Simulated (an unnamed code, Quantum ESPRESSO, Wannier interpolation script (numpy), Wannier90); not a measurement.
# Do two codes agree on the Hall response of CaTl?, part 2 of 2

The same cell of CaTl goes through two programs. Which numbers are robust?

unnamed code, and Quantum ESPRESSO with Wannier90; PBE, plane waves, spinors with spin–orbit coupling; Wannier interpolation.

So far. Step 4 (Sums over the zone): On the meshes from coarse to fine the spin Hall component z:xy at 300 K reads 32, 30 and 30 (hbar/e) S/cm. The value is small, and the last step changes it by about 0.7. Step 5 (SCF on spinors, Quantum ESPRESSO): The run, held to time reversal, converged; its Fermi energy lies at 9.59 eV on this program's zero.

**9. Berry-phase sums**

Level of this step: Wannier interpolation of PBE plane-wave DFT on spinors with spin-orbit coupling, PseudoDojo norm-conserving fully relativistic potentials; rigid bands, intrinsic parts (Wannier interpolation script (numpy)).

The same sums are made on Wannier90's model.

A script takes Wannier90's subspace and gauge as they are, with no iterations of its own, and reads the exact spin matrices. Pairs of states closer than 0.02 eV are damped in the spin and orbital sums (the key broadening serves the optics alone). Meshes are rounded to multiples of the Wannier mesh, and the results are averaged over the point group, which imposes its zeros and equalities. The key l_leaves_out drops the listed p shells from the orbital operator. 

berry.in reads:

```
seed = w
model = wannier90
reduce_mesh = true
fermi_energy = 9.58615
temperature = 300
threads = 2
electrons = 5
meshes = 24 24 24  56 56 56  80 80 80
outer_window = 1.03 32.87
frozen_window = 1.03 12.59
l_leaves_out = 2  # p shells of the metals
broadening = 0.2
```

Launch:

```sh
> python berry.py berry.in
```

The log of the run:

```text
Wannier interpolation of Berry-phase quantities

 bands 54, functions 26, k-points 64 (4 4 4), neighbours 6
 states in the outer window: 46 to 52; frozen: 8 to 12
 subspace: Omega_I = 34.8007 A^2 [...]; least singular value of the projections 1.44e-01; [...]; share on the trial orbitals 0.9579
 total spread 57.4048 A^2
   n      centre (A)                     spread (A^2)
   1    0.0000    0.0000    0.0000     2.9530
   2    0.0000    0.0000    0.0000     2.9530
   3    0.0000    0.0000    0.0000     3.2805
   4    0.0000    0.0000    0.0000     3.2805
   5    0.0000    0.0000    0.0000     3.2805
   6    0.0000    0.0000    0.0000     3.2805
[...]
sums are averaged over 96 operations of the point group (48 with time reversal)
 Fermi level of the model for 5 electrons at 300 K: 9.5307 eV (-55 meV from the typed one)
 model ready after 3 s

 anomalous Hall conductivity at the Fermi level (S/cm)
   mesh            T = 0: yz          zx          xy    |  T: yz          zx          xy       seconds   points summed
   24   24   24          0.0         0.0         0.0  |         0.0         0.0         0.0       8.0     13824
   56   56   56          0.0         0.0         0.0  |         0.0         0.0         0.0       5.1      7680
   80   80   80          0.0         0.0         0.0  |         0.0         0.0         0.0      10.6     18304
 mesh 24 24 24: spin Hall z:xy x:yz y:zx      55.4      55.4      55.4; orbital     595.8     595.8     595.8; Nernst   0.000   0.000   0.000
 mesh 56 56 56: spin Hall z:xy x:yz y:zx      52.6      52.6      52.6; orbital     592.8     592.8     592.8; Nernst   0.000   0.000   0.000
 mesh 80 80 80: spin Hall z:xy x:yz y:zx      52.0      52.0      52.0; orbital     592.8     592.8     592.8; Nernst   0.000   0.000   0.000
 largest part removed by the averaging on the shifted mesh 24 24 24 (noise of model and mesh): ahc 0, shc 2, ohc 13

 at the Fermi level, T = 300 K: states below 4.999, density of states 0.951 /eV a cell
[...]
plasma energies xx yy zz (eV):    5.731    5.731    5.731
[...]
spin Hall conductivity ((hbar/e) S/cm); rows current, columns field
   x         0.0        0.0        0.0
             0.0        0.0       52.0
             0.0      -52.0        0.0
   y         0.0        0.0      -52.0
             0.0        0.0        0.0
            52.0        0.0        0.0
   z         0.0       52.0        0.0
           -52.0        0.0        0.0
             0.0        0.0        0.0
 orbital (atom-centred) Hall conductivity ((hbar/e) S/cm); rows current, columns field
   x         0.0        0.0        0.0
             0.0        0.0      592.8
             0.0     -592.8        0.0
   y         0.0        0.0     -592.8
             0.0        0.0        0.0
           592.8        0.0        0.0
   z         0.0      592.8        0.0
          -592.8        0.0        0.0
             0.0        0.0        0.0
[...]
done after 27 s
```

Elapsed: 27 s, on 2 threads of Arm Neoverse V2, shared host; peak memory 0.21 GiB.

Counting electrons on the dense mesh moves the Fermi energy by -55 meV from the typed one; the mesh and smearing of the self-consistent run and the miss of the model all enter. All sums of the script use the moved value.

The model follows the run's bands within 1.5 eV of the Fermi energy to 22 meV r.m.s. and 66 meV at worst, inside the 50 and 400 meV that were set as limits.

On the meshes from coarse to fine the spin Hall component z:xy at 300 K reads 55, 53 and 52 (hbar/e) S/cm. The last step changes it by about 1 %, so at the Fermi energy the sum has settled for this model.

**10. Side by side**

Potentials: norm-conserving in the unnamed code, norm-conserving in Quantum ESPRESSO (the same PseudoDojo files). Cutoffs 740 and 789.1 eV, self-consistent meshes 6×6×6 and 6×6×6, smearing 0.05 and 0.05 eV.

```tsv
quantity	unnamed code	Quantum ESPRESSO
spin Hall conductivity ((hbar/e) S/cm)	30	52
miss along the path near the Fermi energy, r.m.s. (eV)	0.02009	0.0216
```

The runs together, line z:xy. Spin Hall conductivity, z:xy against shift of the Fermi energy, zero at the neutral filling; values in (hbar/e) S/cm:

```tsv
shift of the Fermi energy (eV)	unnamed code	Quantum ESPRESSO
-1.50	-28.3	-28.7
-1.35	-17.6	-18.7
-1.20	-4.4	-3.4
-1.05	-22.9	-23.2
-0.95	-18.8	-21.3
-0.80	21.6	30.1
-0.65	50.2	68.9
-0.50	64.5	90.6
-0.35	66.3	96.6
-0.20	56.7	86.8
-0.05	37.2	62.5
0.00	29.5	52
0.05	21.5	40.7
0.20	37.1	43.3
0.35	77.3	69.9
0.50	87.7	65.9
0.65	71.7	41.1
0.80	43.8	11.6
0.95	11.7	-15.2
1.05	-6.2	-28.1
1.20	-17.9	-31.7
1.35	44.4	37.5
1.50	103	103
```

**11. By hand**

The volume an atom is 28.47 Å³, and its cube root, d = 3.05 Å, serves as a length scale. One conductance quantum over that length gives (e²/h)/d = 3.874×10⁻⁵ S / 3.05×10⁻⁸ cm = 1270 S/cm. The computed 52 (ħ/e) × S/cm is 0.04 of that. For a sample with a resistivity of 50 μΩ cm (σ = 2×10⁴ S/cm, a value assumed for the example) the spin Hall angle, θ = (2e/ħ) σ_s/σ, would be 2 × 52/20000 = 0.52 %; authors who leave out the factor 2 quote half of that.

**12. Summary of results**

```
spin Hall conductivity, unnamed          : 30 (hbar/e) S/cm
spin Hall conductivity, Quantum ESPRESSO : 52 (hbar/e) S/cm
```

In words: The spin Hall conductivities, 30 and 52, differ by 42 % of the larger, more than the last mesh step of either sum. The cause can lie in the models or in the self-consistent states themselves; these runs don't tell which. Over the scan the two curves (z:xy) lie furthest apart at a shift of 0.75 eV (53.4 against 20.9), which is 31 % of the larger curve's peak. Both models are summed by one script on like meshes, so this tests the states and the Wannier functions, not the sum. The spin operators differ too: projected for the unnamed code, exact for Quantum ESPRESSO. postw90, at 0 K, on coarse meshes and at the typed Fermi energy (+55 meV from the one used above), gives a spin Hall component z:xy of 41.7 on 20×20×20; sums at 0 K on such meshes scatter, so these are rough checks. The orbital Hall values in the logs, 610 and 593, use the same shells but different trial orbitals. Only the intrinsic part is computed; wherever there are carriers, scattering adds side-jump and skew parts of either sign.

[Logs and program files are shortened in this print: banners, set-up blocks, solver, clock and traceback lines can be left out without a mark of their own.]

[Logs are printed without paths, hosts, clocks, repeated set-up lines and the standing remarks that a program may print on its own settings, such as how far it seeks lower states.]

[Hosts, paths, dates, database ids (printed as entryN), source tags and the programs' standing remarks are cut or masked in the printed files.]

[Where a cell is said to come from a database of computed structures, the database is the Materials Project.]

[Lattice constants of own cells that a recipe calls measured were typed without a cited source.]

[This study's Quantum ESPRESSO runs used version 7.5.]
